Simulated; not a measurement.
# Charge state 0 of Te_O in MgO (Fm-3m), part 2 of 2

Wanted: the geometry of Te_O at charge 0 in MgO (Fm-3m), and the states that it brings. We take a cell of 54 host atoms with 1 O taken out and 1 Te put in.

Plane-wave PAW DFT, r2SCAN; relaxation and single points of a defect supercell.

So far: Starting point; Relaxing the atoms, r2SCAN.

## (3) Levels and charges at this geometry

Level of this step: plane-wave PAW DFT, r2SCAN; single point of a neutral defect supercell on the structure relaxed with r2SCAN; PAW set soft_1.

The relaxed structure is kept and the sampling changed to a 2×2×2 shifted mesh. This run also reports how far each state near the gap is spread.

The sampling is now a 2×2×2 shifted mesh.

q0.point/input.yaml reads:

```yaml
crystal:
  checkpoint: "../q0.relax.run"
  host: checkpoint
basis:
  ecutwfc: 500
  xc_grid: 2
hamiltonian:
  xc: r2scan
  pseudopotentials: { kind: paw, paw: { folder: soft_1 } }
kpoints:
  mp_grid: { grid: [2, 2, 2], shift: [0.5, 0.5, 0.5] }
scf:
  occupations: { method: fermi_dirac, width: 0.01 }
  max_iter: 60
output:
  forces: true
  eigenvalues: true
  charged_corrections:
    epsilon: 3.24
    static_epsilon: 10.37
    defect_position: [0.5, 0.5, 0.5]
  eigenstates: { localisation: true }
  populations: true
  band_densities: [{ bands: [v1, v1] }, { bands: [c1, c1] }]
  write_density: true
  write_potential: true
  volumetric_format: npy
  elf: true
checkpoint:
  read: "../q0.relax.run"
  write: "../q0.point.run"
  compress: false
  write_wavefunctions: false
  write_every: 100000
```

Run with:

```
dft run input.yaml --threads 4 --pin off --max-ram 7536MiB --backend cpu --events-out ev --progress --plain --runs-dir out
```

Numbers of over 12 decimals in the logs are rounded to 6 here.

What it wrote:

```text
[...]
crystal.checkpoint: the structure is that of <dir>, a `relax` run, at its step 7: its result, under r2scan at a charge of 0 e; 54 atoms read, 0 with a starting moment; crystal.structure_sha256 for this input is
[...]
Crystal: 54 atoms, lattice volume = 502.776 Å³
Basis set: ecut = 500 eV, 12675 PW (Γ), exchange–correlation on 144×144×144 points (8 copies of the dense FFT grid, shifted against one another)
Bands: 275, of which v1, the nominal top of the filled ones, is band 221 counted from 1 (220 counted from 0)
Symmetry: 1 space group operations
[...]
k-points: 4 of 8 (time reversal used)
[...]
SCF iter   6: F=-73870.378344 eV  HF=-73870.378344 eV  |F-HF|=4.95e-10  |Δ(HF+E_count)|=   6.90e-8  Δρ=5.09e-6  dr2=9.54e-8  dr2_τ=8.87e-9  ethr=2.26e-11  ⟨swp⟩=13.5  Hψ=8631  notcnv=0
SCF 1 converged in 6 iterations: F = -73870.378344 eV  dr2 = 9.54e-8
[...]
SCF converged after 6 iterations
Free energy (F): -73870.378344 eV
[...]
Internal energy: -73870.378344 eV  (E = F + TS)
E sigma→0 (E₀):  -73870.378344 eV
Fermi energy:    12.336832 eV
[...]
--- Forces (eV/Å), atoms counted from 1 ---
  atom   1  Mg    -0.00105269    -0.00095262     0.00050648
  atom   2  O      0.00219146     0.00358581     0.00245852
  [... 9 atoms left out ...]
  atom  12  O     -0.00690754    -0.00068540     0.00869073
  [... 11 atoms left out ...]
  atom  24  O      0.00111564    -0.00688668     0.00711275
  [... 3 atoms left out ...]
  atom  28  Te    -0.00322766    -0.00177497     0.00137805
  atom  29  Mg    -0.00474454     0.00311102    -0.00088938
  atom  30  O     -0.00150986    -0.00244968    -0.00986040
  [... 2 atoms left out ...]
  atom  33  Mg     0.00352744     0.00553098    -0.00137774
  [... 1 atom left out ...]
  atom  35  Mg    -0.00215323     0.00137823     0.00171666
  [... 9 atoms left out ...]
  atom  45  Mg     0.00185078    -0.00526909     0.00220219
  [... 1 atom left out ...]
  atom  47  Mg     0.00778671    -0.00316667    -0.00117763
  [... 3 atoms left out ...]
  atom  51  Mg     0.00417061    -0.00159323    -0.00527794
  [... 3 atoms left out ...]
  max |Σ_I F_I| component: 1.24e-2 eV/Å
--- Band table (eV) ---
[...]
[... further k-points left out ...]
--- Löwdin populations: 54 sites ---
  site symbol       q [e]
     0     Mg      8.4162
     1      O      7.4251
  [... 9 atoms left out ...]
    11      O      7.4284
  [... 11 atoms left out ...]
    23      O      7.4284
  [... 3 atoms left out ...]
    27     Te     17.3159
    28     Mg      8.4484
    29      O      7.4282
  [... 2 atoms left out ...]
    32     Mg      8.4484
  [... 1 atom left out ...]
    34     Mg      8.4484
  [... 9 atoms left out ...]
    44     Mg      8.4484
  [... 1 atom left out ...]
    46     Mg      8.4484
  [... 3 atoms left out ...]
    50     Mg      8.4484
  [... 3 atoms left out ...]
  spilling = 0.008431 (of n_electrons = 442.000000)
--- Band densities, each state counted as filled ---
  window                                       electrons  max residual (eV)  cut levels
  bands: [v1, v1]                               2.000000             2.9e-9           0
  bands: [c1, c1]                               2.000000             1.2e-4           0
```

Run time: 74 s. Hardware: 4 threads of Arm Neoverse V1, shared host; peak memory 3.5 GiB; 4.7 min of CPU time.

In the SCF lines HF is the Harris–Foulkes energy and dr2 the Hartree energy of the density residual, in eV; the loop may stop once dr2 is under the threshold and the program's other checks hold. Hψ counts applications of the Hamiltonian.

Under r2SCAN at a 2×2×2 shifted mesh the largest force component on this structure is 0.01 eV/Å.

States next to the filling edge at the first k-point, on the run's own zero (eigenstates.tsv). The participation number counts the atoms that a state is spread over, of 54; bands count from 0.

```
spin  band  energy (eV)  occupation  participation  largest share on  share
both   215        7.962        2.00           17.7                O2   0.10
both   216        8.111        2.00           24.4               O20   0.06
both   217        8.112        2.00           24.4               O46   0.06
both   218        9.816        2.00            5.4              Te28   0.39
both   219       10.074        2.00            5.6              Te28   0.38
both   220       10.076        2.00            5.6              Te28   0.38
both   221       14.592        0.00           52.8                O6   0.02
both   222       16.399        0.00           53.2                O2   0.03
both   223       16.827        0.00           47.9              Te28   0.03
both   224       16.938        0.00           47.7              Te28   0.04
both   225       16.938        0.00           47.8               O32   0.04
```

Under r2SCAN at the first k-point of a 2×2×2 shifted mesh, the highest filled state is spread over 6 of 54 atoms, and the lowest empty one, 4.52 eV above it, is spread over 53 of 54 atoms.

Valence electrons by atom (Löwdin), nearest atoms first, with the excess over far atoms of the same element, which can also hold differences between inequivalent host sites (the log counts sites from 0):

```
atom  distance from the centre (Å)  electrons  excess
Te28                          0.00     17.316       -
Mg47                          2.38      8.448   0.015
Mg29                          2.38      8.448   0.015
Mg35                          2.38      8.448   0.015
Mg45                          2.38      8.448   0.015
Mg51                          2.38      8.448   0.015
Mg33                          2.39      8.448   0.015
 O24                          3.05      7.428   0.000
```

Smooth density of the highest filled band in the ac plane at fractional y = 0.500, through the centre, with atoms of O and Te within 0.45 Å of it.

Ten steps, logarithmic in the rise over the least value, from '_' (0.00 Å⁻³) to '@' (0.16 Å⁻³), each cell a mean:
```
::====--..__________..::::....________________....
--++##**--__________..==++--..__________________..
::++%%@@**....________==****--..______....________
..--**%%@@##==..____::++##**::..________....______
______==@@@@**::____..==####::____________....____
______::**##++::..::....==++--..__________________
________::--::..--++++--::......__________________
____________..==**####**++--..____________________
____________::++##%%%%%%##++--..__________________
....____..__::++##%%%%%%##**++--..__....__....____
..::----==--..==**####%%%%++====--..::====----::..
..::++******::::==****##@@%%==**++::..++##**++--..
....--++++**--..::==++--%%@@####**==..::**++++==::
..__..::..::::....--==++++##%%%%##**--__::::..::..
__________________..--++**##%%%%%%**==..__________
____________________..--++##%%%%##**--..__________
________________________::==++**++==......________
____________________::----..::----..::++++--______
______..____________..++**++..______==%%@@**..____
______......________..==####--______--##@@%%==::..
..______....________::==##**::______..--**%%@@**--
..________..________..--++++::__________..**%%##==
::____________________..------..__________--++++==
..::....____________......::....__________..::--::
```
Columns run along a (8.9 Å), rows up along c (8.9 Å). Atoms in or near the plane, at fractional coordinates: O at (0.17, 0.17), O at (0.16, 0.50), O at (0.16, 0.84), O at (0.50, 0.16), Te at (0.50, 0.50), O at (0.50, 0.84), O at (0.84, 0.16), O at (0.84, 0.50), O at (0.83, 0.83).

Smooth density of the lowest empty band in the ac plane at fractional y = 0.500, through the centre, with atoms of O and Te within 0.45 Å of it.

Values in units of 1e-2 Å⁻³, 13 rows by 16 columns, each cell a mean:
```
0.0 0.2 0.2 0.4 0.6 0.4 0.1 0.2 0.1 0.2 0.3 0.2 0.2 0.2 0.3 0.2
0.2 1.0 3.2 0.7 0.3 0.4 0.2 2.2 2.4 0.2 0.3 0.1 1.4 2.9 0.5 0.3
0.4 0.3 1.3 1.0 0.1 0.2 0.1 0.5 1.9 0.5 0.3 0.4 0.5 3.0 1.6 0.2
0.5 0.6 0.3 0.1 0.0 0.0 0.0 0.0 0.0 0.1 0.3 0.6 0.4 0.2 0.2 0.2
0.3 0.3 0.3 0.2 0.1 0.1 0.1 0.1 0.0 0.1 0.2 0.3 0.3 0.3 0.3 0.3
0.1 0.6 1.1 0.2 0.0 0.1 0.3 0.2 0.2 0.1 0.0 0.0 0.5 1.2 0.2 0.1
0.1 0.6 3.4 1.5 0.1 0.0 0.2 0.1 0.0 0.2 0.1 0.0 0.4 3.0 2.0 0.1
0.2 0.2 0.3 0.5 0.1 0.1 0.0 0.1 0.2 0.3 0.1 0.0 0.1 0.3 0.5 0.1
0.3 0.2 0.3 0.4 0.4 0.3 0.1 0.0 0.0 0.1 0.1 0.0 0.1 0.3 0.4 0.4
0.3 0.2 0.5 0.3 0.5 0.4 0.1 0.2 0.1 0.1 0.1 0.0 0.1 0.2 0.4 0.6
0.3 0.6 4.0 2.1 0.2 0.4 0.2 2.1 2.1 0.2 0.3 0.2 0.6 2.6 1.0 0.3
0.3 0.2 0.9 1.6 0.2 0.2 0.2 0.6 2.1 0.5 0.3 0.5 0.3 1.5 1.7 0.1
0.1 0.2 0.3 0.2 0.2 0.3 0.2 0.1 0.1 0.1 0.3 0.5 0.5 0.3 0.1 0.0
```
Columns run along a (8.9 Å), rows up along c (8.9 Å). Atoms in or near the plane, at fractional coordinates: O at (0.17, 0.17), O at (0.16, 0.50), O at (0.16, 0.84), O at (0.50, 0.16), Te at (0.50, 0.50), O at (0.50, 0.84), O at (0.84, 0.16), O at (0.84, 0.50), O at (0.83, 0.83).

ELF in the ac plane at fractional y = 0.500, through the centre, with atoms of O and Te within 0.45 Å of it. It is the smooth field of the valence electrons, not physical close to the nuclei.

Values, 13 rows by 16 columns, each cell a mean:
```
0.35 0.68 0.61 0.30 0.07 0.17 0.60 0.67 0.44 0.13 0.07 0.43 0.65 0.49 0.18 0.06
0.40 0.79 0.61 0.73 0.39 0.18 0.71 0.70 0.67 0.61 0.14 0.55 0.78 0.66 0.69 0.21
0.15 0.60 0.70 0.75 0.66 0.13 0.34 0.70 0.68 0.79 0.38 0.23 0.70 0.64 0.77 0.57
0.09 0.12 0.41 0.56 0.36 0.16 0.26 0.27 0.44 0.56 0.30 0.06 0.20 0.51 0.66 0.47
0.22 0.44 0.33 0.13 0.14 0.51 0.64 0.59 0.48 0.24 0.08 0.26 0.44 0.30 0.14 0.08
0.45 0.79 0.75 0.59 0.20 0.61 0.44 0.18 0.32 0.58 0.28 0.44 0.79 0.74 0.60 0.15
0.23 0.73 0.56 0.72 0.49 0.35 0.53 0.14 0.04 0.31 0.57 0.26 0.70 0.56 0.73 0.54
0.12 0.27 0.65 0.77 0.64 0.16 0.45 0.54 0.33 0.39 0.65 0.32 0.28 0.68 0.77 0.63
0.11 0.20 0.20 0.25 0.22 0.09 0.16 0.28 0.47 0.61 0.52 0.19 0.14 0.17 0.26 0.19
0.37 0.74 0.73 0.49 0.12 0.20 0.65 0.68 0.45 0.20 0.11 0.32 0.68 0.67 0.36 0.07
0.28 0.76 0.58 0.70 0.55 0.17 0.68 0.69 0.64 0.65 0.16 0.42 0.78 0.58 0.74 0.38
0.12 0.40 0.73 0.76 0.74 0.20 0.28 0.71 0.72 0.79 0.41 0.13 0.58 0.72 0.77 0.66
0.10 0.11 0.23 0.43 0.41 0.12 0.10 0.20 0.43 0.52 0.24 0.07 0.13 0.33 0.52 0.38
```
Columns run along a (8.9 Å), rows up along c (8.9 Å). Atoms in or near the plane, at fractional coordinates: O at (0.17, 0.17), O at (0.16, 0.50), O at (0.16, 0.84), O at (0.50, 0.16), Te at (0.50, 0.50), O at (0.50, 0.84), O at (0.84, 0.16), O at (0.84, 0.50), O at (0.83, 0.83).

From the caveats of place-levels on the r2SCAN run of this state at a 2×2×2 shifted mesh, each cut to its opening words:

- charge 0: its alignment with the host at atomic sites is doubtful: the cell is too small to show whether the defect's potential has decayed: take a larger one

## (4) What came out

* charge: 0
* total moment: none, the run has no spin polarisation
* energy gained in the first finished relaxation of this state as set up: 9.17 eV, from the randomly displaced start
* largest displacement from the ideal sites: 0.28 Å
* neighbours of Te28: Mg 2.38, Mg 2.38, Mg 2.38, Mg 2.38, Mg 2.38, Mg 2.38 Å
* move of Te28 off its site: 0.00 Å
* highest filled state at the first k-point: spread over 6 of 54 atoms
* lowest empty state at the first k-point: 4.52 eV above it, spread over 53 of 54 atoms

**Reading.** At charge 0 the cell relaxes by 9.17 eV from its start (a figure that depends in part on that start) in its first finished relaxation; after the last one (r2SCAN) atoms stand up to 0.28 Å from the ideal sites; at the first k-point the highest filled state is spread over 6 of 54 atoms and the lowest empty one lies 4.52 eV above it. place-levels (r2SCAN) holds charge 0 at 0 μB, and puts (+1/0) at 1.34 eV and (0/−1) at 5.72 eV (with band filling) above the valence top, with a gap of 5.68 eV. The energy fell by 9.171 eV from the randomly displaced start; against the sites as typed, Mg35 ends farthest off, by 0.28 Å, once the mean shift is taken out. Limits: the images are only 8.9 Å apart; r2SCAN makes the gap too small and tends to spread out bound carriers; spin–orbit coupling, which can matter with heavy atoms, is left out.

[Logs are printed without paths, hosts, clocks, repeated set-up lines and the standing remarks that a program may print on its own settings, such as how far it seeks lower states.]

[Hosts, paths, dates, database ids (printed as entryN), source tags and the programs' standing remarks are cut or masked in the printed files.]

[A defect's name tells the site on which it was built; relaxed atoms can leave that site.]

[For some hosts the program warned that the k-mesh of the response run may be too coarse for force constants and the static dielectric constant; such warnings are not shown here.]
